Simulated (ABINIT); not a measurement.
Related calculations, starting from ZnSe (Stilleite).

```
Zn Se
1.0
     0.00000    2.83380    2.83380
     2.83380    0.00000    2.83380
     2.83380    2.83380    0.00000
Zn Se
1 1
Cartesian
  0.0000 0.0000 0.0000
  1.4169 1.4169 1.4169
```

The cell and positions come from the Crystallography Open Database and are kept as given unless a step says otherwise.

One G0W0 run on LDA (4×4×4 mesh, 119 bands, screening to 130.6 eV, Godby-Needs plasmon pole) corrected all points of the mesh. The rows give the lowest empty level at some of them and its correction, each set counted from its own valence top. Program: ABINIT 10.8.3.

```csv
k point,LDA level (eV),correction (eV)
Γ,1.028,0.962
"(0.500, 0.000, 0.000)",2.352,0.926
"(0.250, 0.000, 0.000)",2.556,0.957
"(0.500, 0.500, 0.000)",2.814,0.622
"(0.500, 0.250, 0.000)",3.6,0.833
"(0.250, 0.250, 0.000)",3.797,0.950
"(-0.250, 0.500, 0.250)",5.348,0.751
```

Question: Fit the values against the LDA level by a straight line and predict the withheld point, (-0.250, 0.250, 0.000) (LDA level = 3.993). How good is the prediction?

Least squares: the means are x = 3.071 and y = 0.857 eV; Σ(x − x̄)(y − ȳ) = -0.4433 and Σ(x − x̄)² = 11.02, so the slope is -0.04024.

correction: 0.981 −0.0402 x eV, with an r.m.s. residual of 0.109 eV. It predicts 0.820 eV; the run gave 1.022 eV, a miss of +0.202 eV, 50 % of the range of the series. The form is too simple for this series.

A rigid shift has slope zero. Here the lowest empty band is squeezed by 4.0 %, and over these points the correction spans 0.40 eV. The scatter about the line shows that the correction follows the character of each state, not its energy alone.

Limits: not at the basis limit; no spin-orbit coupling; coarse k mesh.

Measured cost of this study's runs, whether or not they are used above (ABINIT, LDA, ZnSe, 2 atoms, cutoff 48 Ha), all on 4 MPI ranks of Arm Neoverse V2, shared host:

| run | k-mesh | bands | screening cutoff | frequencies | wall time |
| --- | --- | --- | --- | --- | --- |
| SCF | 6×6×6 | – | – | – | 22 s |
| states at fixed density | 4×4×4 | 129 | – | – | 36 s |
| screening | 4×4×4 | 119 | 4.8 Ha | plasmon pole | 43 s |
| G0W0 self-energy | 4×4×4 | 119 | 4.8 Ha | plasmon pole | 2.3 min |

Each time is that of one step. Some steps read the files of earlier runs, which need not all be listed here.

[Paths, hosts, dates, memory and timing lines, banners, echoed tables and standing remarks are left out of the program output.]

[Logs are printed without paths, hosts, clocks, repeated set-up lines and the standing remarks that a program may print on its own settings, such as how far it seeks lower states.]

[Runs of the session that timed out or met a known fault of the program may be left out.]

[Hosts, paths, dates, database ids (printed as entryN), source tags and the programs' standing remarks are cut or masked in the printed files.]

[G0W0 gaps are taken among the corrected bands and points alone; a level outside them can change the order at an edge.]

[Where the unnamed code stands beside ABINIT at settings called matched, ABINIT's density can come from a denser mesh and the files from another edition; pairs whose starting gaps differed by over 0.03 eV were left out, so agreement reads better than it is.]
